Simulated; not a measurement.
# Angle-resolved view of monolayer BaHI, part 2 of 3

Aim: the bands that angle-resolved photoemission would see on monolayer BaHI, and the vacuum level. Spin–orbit coupling is left out of the bands unless a step names it.

DFT, LDA, plane-wave PAW, default files, scalar-relativistic.

So far, gap on the k-mesh (eV): step 2 (the crystal that the slab is cut from) 2.17.

### 4. Bands by layer

The main run: bands along the zone's path, the projected DOS and the planar potential.

input.yaml reads:

```yaml
crystal:
  lattice:
    - [4.828, 0.0, 0.0]
    - [0.0, 4.828, 0.0]
    - [0.0, 0.0, 20.03488]
  atoms:
    - { symbol: I, position: [0.5, 0.0, 0.6176754511] }
    - { symbol: Ba, position: [0.0, 0.5, 0.5571835787] }
    - { symbol: H, position: [0.5, 0.5, 0.5] }
    - { symbol: H, position: [0.0, 0.0, 0.5] }
    - { symbol: Ba, position: [0.5, 0.0, 0.4428164213] }
    - { symbol: I, position: [0.0, 0.5, 0.3823245489] }
kpoints:
  mp_grid: { grid: [6, 6, 1] }
scf:
  occupations: { method: fermi_dirac, width: 0.02 }
  n_extra_bands: 8
hamiltonian:
  xc: lda
  pseudopotentials: { kind: paw }
output:
  forces: true
  write_potential: true
  volumetric_format: []
  efg: { contact_densities: true }
  dos:
    projected: true
    de: 0.05
    e_range: [-30, 12]
    method: { smearing: { sigma: 0.12, scheme: gaussian } }
  eigenstates:
    kpoints:
      - [0.5, 0.5, 0.0]
      - [0.475, 0.475, 0.0]
      - [0.45, 0.45, 0.0]
      - [0.425, 0.425, 0.0]
      - [0.4, 0.4, 0.0]
      - [0.375, 0.375, 0.0]
      # [... 40 more points ...]
      - [0.5, 0.42857143, 0.0]
      - [0.5, 0.46428571, 0.0]
    e_range: [-8.0, 6.0]
    unfold:
      supercell_matrix: [[1, 0, 0], [0, 1, 0], [0, 0, 1]]
      layers:
        axis: 3
        edges: [0.174695, 0.418522, 0.462697, 0.537303, 0.581478, 0.825305]
```

On the command line:

```
$ dft run input.yaml --threads 2 --pin off --max-ram 4096MiB --backend cpu --events-out ev --progress --plain --runs-dir out
```

Numbers of over 12 decimals in the logs are rounded to 6 here.

Log:

```text
[...]
Crystal: 6 atoms, lattice volume = 467.005 Å³
Basis set: ecut = 420 eV, 9087 PW (Γ)
Bands: 36, of which v1, the nominal top of the filled ones, is band 28 counted from 1 (27 counted from 0)
Symmetry: 16 space group operations
[...]
k-points: 10 of 36
[...]
SCF iter   1: F=—  HF=-26309.220500 eV  |F-HF|=—  |Δ(HF+E_count)|=         —  Δρ=3.82e-3  dr2=6.51e-2  ethr=1.77e-3  ⟨swp⟩=18.2  Hψ=2756  notcnv=0
[...]
SCF iter   6: F=-26309.204169 eV  HF=-26309.204169 eV  |F-HF|=1.65e-7  |Δ(HF+E_count)|=   4.57e-7  Δρ=4.23e-6  dr2=5.48e-8  ethr=1.79e-10  ⟨swp⟩=19.9  Hψ=3711  notcnv=0
SCF 1 converged in 6 iterations: F = -26309.204169 eV  dr2 = 5.48e-8
  Residual-converged pass: ⟨swp⟩=1.0  Hψ=400  notcnv=0  max |occ|·‖R‖ = 6.9e-9 eV (tolerance 1.0e-8 eV)  dr2=5.48e-8  dr2_onsite=5.77e-9  max |Δocc| = 0.0e0
[...]
SCF converged after 6 iterations
Free energy (F): -26309.204169 eV
[...]
Internal energy: -26309.204169 eV  (E = F + TS)
E sigma→0 (E₀):  -26309.204169 eV
Fermi energy:    0.346477 eV
[...]
--- Forces (eV/Å), atoms counted from 1 ---
  atom   1  I      0.00000000     0.00000000     0.06558774
  atom   2  Ba     0.00000000     0.00000000     0.03737221
  atom   3  H      0.00000000     0.00000000     0.00000000
  atom   4  H      0.00000000     0.00000000    -0.00000000
  atom   5  Ba     0.00000000     0.00000000    -0.03737221
  atom   6  I      0.00000000     0.00000000    -0.06558774
  max |Σ_I F_I| component: 4.10e-28 eV/Å
[...]
atom   1  I  V_zz =    -5.770355   η = 0.0000   by run symmetry: allowed
            electrostatic potential = -8879.966708 V   contact ρ = 1597645.923616 e/Å³
  atom   2  Ba V_zz =    +7.196176   η = 0.0000   by run symmetry: allowed
            electrostatic potential = -9613.436460 V   contact ρ = 2057494.817951 e/Å³
  atom   3  H  V_zz =    -0.092697   η = 0.0000   by run symmetry: allowed
            electrostatic potential = -35.892763 V   contact ρ = 2.570104 e/Å³
  atom   4  H  V_zz =    -0.092697   η = 0.0000   by run symmetry: allowed
            electrostatic potential = -35.892763 V   contact ρ = 2.570104 e/Å³
  atom   5  Ba V_zz =    +7.196176   η = 0.0000   by run symmetry: allowed
            electrostatic potential = -9613.436460 V   contact ρ = 2057494.817951 e/Å³
  atom   6  I  V_zz =    -5.770355   η = 0.0000   by run symmetry: allowed
            electrostatic potential = -8879.966708 V   contact ρ = 1597645.923616 e/Å³
--- Band table (eV; the first three rows and the last of 10) ---
  k-point 0: bands = [... 24 lower, -2.6579, -2.5070, -2.5070, -1.4640, 1.9149, 2.4891, 2.4891, 2.5065, ... 4 higher]
  k-point 1: bands = [... 24 lower, -2.7295, -2.5789, -2.4316, -1.3035, 2.0717, 2.2214, 2.2987, 2.7260, ... 4 higher]
  k-point 2: bands = [... 24 lower, -2.8469, -2.7404, -2.0555, -1.3045, 2.1854, 2.2764, 2.5297, 3.1602, ... 4 higher]
  k-point 9: bands = [... 24 lower, -2.9035, -2.9035, -1.9335, -1.9335, 2.7834, 2.7834, 3.7448, 3.7448, ... 4 higher]
```

Wall time 28 s (2 threads of Arm Neoverse V2, shared host); peak memory 0.87 GiB.

This step gave:

```
free energy                                    : -26309.2042 eV
Fermi energy                                   : 0.3465 eV
share of occupied states in no projected shell : 0.0171 of the occupied states in the window
```

A(k,E), total over k along the path and E. Zero: valence-band maximum.

Ten even steps from '_' (0.03 eV⁻¹) to '@' (6.06 eV⁻¹), each cell a mean:
```
--====**++**++++++--::::::::::--======::::..::====----====--
----======++==++============++++++++++##%%%%%%********++----
::::::::----++++**##**##%%##**++====++****++++====::::..::::
__________..::::----==------======--::........______________
______________________......________________________________
____________________________________________________________
____________________________________________________________
____________________________________________________________
____________________________________________________________
____________............__..............____________________
....::::::::..........::::::........::::----------::::::....
--------::::::::::::::::::::::::::::::::::..::::::----------
--------------==++**##%%%%%%%%##**++++++++++========--------
@@@@@@%%%%%%%%%%%%##**++++++******++++++++++++****####%%@@@@
------======----::::::::::::::::::----::::::::--========----
__________......................::::::--------::....________
____________________________________________________________
____________________________________________________________
____________________________________________________________
____________________________________________________________
____________________________________________________________
____________________________________________________________
```
Columns: k along the path (Å⁻¹) from 0 to 2.22; rows upwards: E (eV) from -6.10 to 4.96.

A(k,E), top over k along the path and E. Zero: valence-band maximum.

Values in eV⁻¹, 12 rows by 16 columns, each cell a mean:
```
0.51 0.74 0.83 0.88 0.83 0.62 0.49 0.56 0.80 0.86 0.81 0.87 0.96 0.83 0.74 0.52
0.31 0.27 0.36 0.56 0.79 0.94 1.01 0.96 0.78 0.69 0.72 0.68 0.51 0.34 0.25 0.31
0.04 0.04 0.05 0.08 0.11 0.14 0.19 0.17 0.16 0.13 0.08 0.07 0.06 0.05 0.04 0.04
0.03 0.03 0.03 0.04 0.04 0.05 0.05 0.05 0.05 0.04 0.04 0.04 0.03 0.03 0.03 0.03
0.03 0.03 0.04 0.05 0.06 0.06 0.06 0.06 0.06 0.06 0.05 0.05 0.04 0.04 0.03 0.03
0.11 0.14 0.20 0.23 0.24 0.25 0.26 0.26 0.24 0.24 0.27 0.29 0.27 0.20 0.14 0.11
0.42 0.43 0.42 0.46 0.62 0.98 1.20 1.11 0.86 0.69 0.58 0.54 0.52 0.49 0.45 0.42
1.68 1.62 1.52 1.41 1.26 0.94 0.74 0.82 1.01 1.07 1.00 0.98 1.07 1.34 1.59 1.68
0.18 0.19 0.22 0.25 0.24 0.21 0.19 0.20 0.24 0.34 0.48 0.52 0.49 0.33 0.21 0.18
0.04 0.04 0.04 0.04 0.04 0.04 0.04 0.04 0.04 0.05 0.06 0.06 0.05 0.05 0.04 0.04
0.02 0.02 0.02 0.02 0.02 0.02 0.02 0.02 0.02 0.02 0.02 0.02 0.02 0.02 0.02 0.02
0.01 0.01 0.01 0.01 0.01 0.01 0.01 0.01 0.01 0.01 0.01 0.01 0.01 0.01 0.01 0.01
```
Columns: k along the path (Å⁻¹) from 0 to 2.22; rows upwards: E (eV) from -6.10 to 4.96.

A(k,E), middle over k along the path and E. Zero: valence-band maximum.

Values in eV⁻¹, 12 rows by 16 columns, each cell a mean:
```
0.54 0.80 0.92 0.66 0.55 0.49 0.44 0.47 0.57 0.67 0.66 0.67 0.84 0.77 0.73 0.54
0.32 0.31 0.44 0.77 0.91 0.98 1.09 1.01 0.81 0.75 0.82 0.82 0.66 0.47 0.30 0.32
0.04 0.05 0.06 0.09 0.13 0.14 0.14 0.14 0.18 0.15 0.09 0.08 0.07 0.05 0.04 0.04
0.03 0.03 0.03 0.04 0.04 0.04 0.04 0.04 0.04 0.04 0.04 0.04 0.04 0.03 0.03 0.03
0.05 0.05 0.06 0.07 0.08 0.06 0.05 0.06 0.07 0.08 0.07 0.07 0.06 0.06 0.05 0.05
0.43 0.46 0.50 0.46 0.39 0.35 0.33 0.34 0.38 0.47 0.64 0.74 0.70 0.58 0.46 0.43
0.89 0.78 0.62 0.53 0.45 0.36 0.31 0.34 0.46 0.50 0.40 0.32 0.40 0.58 0.79 0.89
0.32 0.38 0.44 0.44 0.48 0.56 0.63 0.58 0.44 0.32 0.23 0.21 0.26 0.36 0.37 0.32
0.04 0.05 0.10 0.20 0.28 0.31 0.32 0.32 0.31 0.30 0.33 0.33 0.28 0.14 0.06 0.04
0.02 0.02 0.02 0.03 0.03 0.03 0.03 0.03 0.03 0.04 0.04 0.04 0.03 0.02 0.02 0.02
0.01 0.01 0.01 0.01 0.01 0.01 0.01 0.01 0.01 0.01 0.01 0.01 0.01 0.01 0.01 0.01
0.01 0.01 0.01 0.01 0.01 0.01 0.01 0.01 0.01 0.01 0.01 0.01 0.01 0.01 0.01 0.01
```
Columns: k along the path (Å⁻¹) from 0 to 2.22; rows upwards: E (eV) from -6.10 to 4.96.

Peaks of A(k,E) at the labelled points: for each region the eleven nearest the zero at most, each over 6 % of that point's highest, and the highest may be left out; weight and spread sum the levels within three half widths or 0.3 eV, so near peaks share levels. Peaks of the spectral function, the first 40 of 41 rows:

```csv
point,weight on,E (eV),A (1/eV),weight near the peak,rms spread of levels (eV)
M,total,-1.92,7.118,6,0.148
M,total,-0.68,3.482,2,0
M,total,4.04,3.397,2,0
M,total,5,3.569,2,0
M,top,-1.94,2.735,2.216,0.141
M,top,-0.7,0.38,0.172,0
M,top,4.04,0.879,0.521,0
M,top,5,0.808,0.448,0
M,middle,-1.68,0.448,0.346,0.149
M,middle,-0.68,2.174,1.352,0
M,middle,4.04,0.899,0.532,0
M,middle,5,0.873,0.49,0
Γ,total,-2.6,1.954,1,0
Γ,total,-1.36,6.331,6,0.233
Γ,total,-0.22,1.884,1,0
Γ,total,3.2,2.368,4,0.251
Γ,total,3.78,6.46,5,0.116
Γ,total,4.92,2.221,2,0.202
Γ,top,-2.6,0.375,0.167,0
Γ,top,-1.34,2.456,2.035,0.22
Γ,top,-0.22,0.434,0.208,0
Γ,top,3.2,0.568,0.943,0.254
Γ,top,3.8,1.576,1.215,0.112
Γ,top,4.92,0.607,0.609,0.2
Γ,middle,-2.6,0.689,0.393,0
Γ,middle,-1.64,1.219,0.841,0.12
Γ,middle,-0.22,0.62,0.367,0
Γ,middle,3.76,1.941,1.519,0.18
Γ,middle,4.92,0.497,0.369,0.194
X,total,-2.76,3.396,2,0
X,total,-1.6,6.532,4,0.012
X,total,-0.38,3.396,2,0
X,total,4.12,7.103,6,0.136
X,top,-2.76,0.998,0.582,0
X,top,-1.6,2.328,1.44,0.012
X,top,-0.38,0.606,0.335,0
X,top,4.16,2.059,1.628,0.125
X,middle,-2.76,0.673,0.409,0
X,middle,-1.58,0.386,0.202,0.01
X,middle,-0.38,1.691,1.051,0
```

The DOS has structure finer than the step of the table below, so its rows give means over 1 eV, whole bins alone (the curve runs from -28.4 to 4.72 eV). Peaks (eV: height): total -26.5: 15.7, -11.6: 19.8, -11.1: 11.4, -1.7: 19.8; Ba 5p -12.3: 6.17, -11.6: 19.1; I 5p -1.7: 17.9; I 5s -12.4: 3.75, -11.1: 6.32; H 1s -2.7: 1.17, -1.8: 1.08, -0.8: 3.14, -0.1: 1.95.

* holds the states left over by the projection beside any projected weight of its own. Table of DOS by E, zero at the valence-band maximum; means over each step; 7 of 8 lines; values in states/eV/cell:

```csv
E (eV),total,Ba 5p,I 5p,I 5s,H 1s,Ba 6p/5d*,Ba 6s
-27,2.27,2.7e-4,0.0104,4.8e-4,0.0175,0,0.0225
-26,1.73,2.3e-4,0.00792,4.1e-4,0.0102,0,0.0164
-25,0,0,0,0,0,0,0
-24,0,0,0,0,0,0,0
-23,0,0,0,0,0,0,0
-22,0,0,0,0,0,0,0
-21,0,0,0,0,0,0,0
-20,0,0,0,0,0,0,0
-19,0,0,0,0,0,0,0
-18,0,0,0,0,0,0,0
-17,0,0,0,0,0,0,0
-16,0,0,0,0,0,0,0
-15,0,0,0,0,0,0,0
-14,0,0,0,0,0,0,0
-13,0.374,0.219,0.00312,0.138,0.00698,0,0.00618
-12,10.4,8.50,0.0871,1.54,0.111,0.00548,0.156
-11,5.23,2.99,0.0162,2.17,0.0175,0.00352,0.0284
-10,0,0,0,0,0,0,0
-9,0,0,0,0,0,0,0
-8,0,0,0,0,0,0,0
-7,0,0,0,0,0,0,0
-6,0,0,0,0,0,0,0
-5,0,0,0,0,0,0,0
-4,0,0,0,0,0,0,0
-3,1.62,0,0.872,0.0215,0.337,0.0715,0.317
-2,8.99,0,7.74,0.00844,0.576,0.407,0.251
-1,3.51,0,1.93,9.6e-4,1.31,0.256,0.00937
0,1.89,0,0.743,0.00767,0.948,0.137,0.0532
1,0,0,0,0,0,0,0
2,0,0,0,0,0,0,0
3,0.963,0,0.0107,0.00753,0.00684,0.823,0.114
4,7.62,0,0.176,0.0526,0.0628,6.14,1.19
```

This run's widths, added to any smearing of the DOS itself: Gaussian 0.1 eV, Lorentzian 0.05 eV. The intensity by binding energy, zero at the valence-band maximum; values in % of the maximum within 13 eV:

```csv
binding energy (eV),21.2 eV,40.8 eV,900 eV,1486.7 eV,9251.7 eV
-1,0.151,0.0915,0.0608,0.0594,0.0545
0,14.6,8.76,4.57,4.44,4.06
1,10.4,6.24,2.94,2.85,2.54
2,30.5,16.7,16.2,15.8,14.1
3,2.21,1.29,1.03,1.01,0.959
4,0.142,0.0901,0.0807,0.0790,0.0745
5,0.0630,0.0487,0.0459,0.0452,0.0444
6,0.0362,0.0387,0.0389,0.0384,0.0395
7,0.0236,0.0404,0.0431,0.0428,0.0456
8,0.0166,0.0537,0.0600,0.0597,0.0652
9,0.0124,0.0925,0.107,0.107,0.119
10,-,0.244,0.295,0.294,0.334
11,-,21.8,33.8,33.5,43.0
12,-,29.8,31.5,31.5,33.1
13,-,0.551,0.647,0.645,0.724
14,-,0.128,0.146,0.146,0.162
15,-,0.0595,0.0686,0.0684,0.0759
16,-,0.0350,0.0409,0.0408,0.0457
17,-,0.0233,0.0280,0.0279,0.0317
18,-,0.0168,0.0211,0.0210,0.0245
19,-,0.0128,0.0172,0.0172,0.0208
20,-,0.0102,0.0153,0.0153,0.0193
21,-,0.00847,0.0150,0.0150,0.0201
22,-,0.00738,0.0166,0.0165,0.0237
23,-,0.00691,0.0215,0.0215,0.0328
24,-,0.00747,0.0355,0.0355,0.0571
25,-,0.0118,0.0890,0.0890,0.148
26,-,0.0817,0.858,0.858,1.45
27,-,0.0956,1.01,1.01,1.70
28,-,0.0109,0.0917,0.0917,0.153
```

Maxima picked by a test of local sharpness, so broad peaks and shoulders can be missing; peaks within 0.45 eV of a curve's cut are left out. Valence peaks, by row:

```csv
photon energy (eV),binding energy (eV),height (% of the maximum within 13 eV),main shell,its share (%)
21.2,2.601,22.49,I 5p,74.06
21.2,2.201,25.45,I 5p,88.97
21.2,1.651,100,I 5p,95.63
21.2,0.751,20.92,H 1s,72.49
21.2,0.451,17.26,H 1s,64.89
21.2,0.101,18.69,I 5p,51.08
40.8,26.5,7.292,Ba 5s,92.29
40.8,12.3,37.99,Ba 5p,90.44
40.8,11.6,100,Ba 5p,98.92
40.8,11.1,31.96,Ba 5p,85.3
40.8,2.601,13.09,I 5p,68.46
40.8,2.201,14.16,I 5p,86.03
40.8,1.651,54.38,I 5p,94.57
40.8,0.751,13.14,H 1s,76.21
40.8,0.101,11.23,H 1s,53.42
900,26.5,79.46,Ba 5s,99.62
900,12.3,47.5,Ba 5p,70.58
900,11.6,100,Ba 5p,96.52
900,11.1,49.42,Ba 5p,53.83
900,2.601,10.32,I 5p,91.23
900,2.201,13.17,I 5p,97.12
900,1.651,54.39,I 5p,99.35
900,0.101,5.664,I 5p,95.23
1487,26.5,79.46,Ba 5s,99.63
1487,12.3,47.3,Ba 5p,70.91
1487,11.6,100,Ba 5p,96.58
1487,11.1,49.08,Ba 5p,54.23
1487,2.601,10.07,I 5p,91.27
1487,2.201,12.86,I 5p,97.13
1487,1.651,53.09,I 5p,99.36
1487,0.101,5.507,I 5p,95.63
9252,26.5,134.6,Ba 5s,99.76
9252,12.3,55.24,Ba 5p,59.51
9252,11.6,100,Ba 5p,94.65
9252,11.1,62.87,I 5s,58.31
9252,2.601,9.591,I 5p,85.39
9252,2.201,11.7,I 5p,95.17
9252,1.651,47.42,I 5p,99.14
9252,0.051,5.028,I 5p,93.27
```

From the valence-band maximum. Table of planar mean, electrostatic potential by z:

```csv
z (Å),"planar mean, electrostatic potential (eV)"
0.0,5.57
0.5,5.57
1.0,5.57
1.5,5.57
2.0,5.57
2.5,5.57
3.0,5.57
3.5,5.57
4.0,5.57
4.5,5.56
5.0,5.55
5.5,5.49
6.0,5.24
6.5,4.23
7.0,1.31
7.5,0.0685
8.0,-2.63
8.5,-4.62
9.0,-3.40
9.5,-1.29
10.0,-0.796
10.5,-1.16
11.0,-3.29
11.5,-4.56
12.0,-2.90
12.5,0.00648
13.0,1.16
13.5,4.10
14.0,5.21
14.5,5.48
15.0,5.55
15.5,5.56
16.0,5.57
16.5,5.57
17.0,5.57
17.5,5.57
18.0,5.57
18.5,5.57
19.0,5.57
19.5,5.57
```

Window up to 4.7 eV. Shell moments, by row:

```csv
element,shell,occupied states an atom,centre of occupied part (eV),rms width of occupied part (eV),centre up to the window's top (eV),rms width up to the window's top (eV)
I,5s,1.944,-11.51,1.131,-11.27,2.224
I,5p,5.706,-1.805,1.504,-1.682,1.713
Ba,5s,1.957,-26.52,0.08852,-26.52,0.08852
Ba,6s,0.4299,-5.504,6.13,0.6473,5.895
Ba,5p,5.854,-11.72,0.3879,-11.72,0.3879
Ba,6p/5d*,0.4404,-1.482,1.265,3.549,1.701
H,1s,1.668,-1.691,3.245,-1.553,3.324
```

Recipe: projected DOS times atomic cross section and asymmetry factor (unpolarised light, 54.7° from the beam), occupied states only, Fermi edge at 20 K, a Lorentzian width of 0.05 eV growing by 0 eV per eV of binding energy, and a resolution of 0.1 eV. Each atom is damped by exp[−depth/(λ cos θ)], θ = 45° from the normal, λ from the universal curve. Curves are cut 10 eV under the photon energy, above any shell that the free atom's threshold puts out of reach, or at the lower edge of the window: 10 eV at 21.2 eV, 28.4 eV at 40.8 eV, 28.4 eV at 900 eV, 28.4 eV at 1486.7 eV and 28.4 eV at 9251.7 eV. A star in tables and legends marks shells that hold the states left over by the projection (1.7 % of the filled ones), a stand-in for orbitals that the files don't project on. Matrix elements of the solid and inelastic losses aren't modelled, nor non-dipole terms, which matter above 3 keV.

Share of each shell in the spectrum's area (%), by photon energy:

```csv
shell,21.2 eV,40.8 eV,900 eV,1486.7 eV,9251.7 eV
I 5s,0.0,2.6,11.1,11.0,15.7
I 5p,78.9,29.2,25.8,25.4,19.7
Ba 5s,0.0,1.6,16.2,16.3,24.1
Ba 5p,0.0,56.5,46.4,46.8,39.9
H 1s,20.8,9.8,0.1,0.0,0.0
```

(Continued in part 3 of 3.)

[Logs are printed without paths, hosts, clocks, repeated set-up lines and the standing remarks that a program may print on its own settings, such as how far it seeks lower states.]

[Hosts, paths, dates, database ids (printed as entryN), source tags and the programs' standing remarks are cut or masked in the printed files.]

[Maps of the electrostatic potential energy from the program leave out the sawtooth potential of an applied field or a dipole correction, so their vacuum need not be flat; work functions include it.]
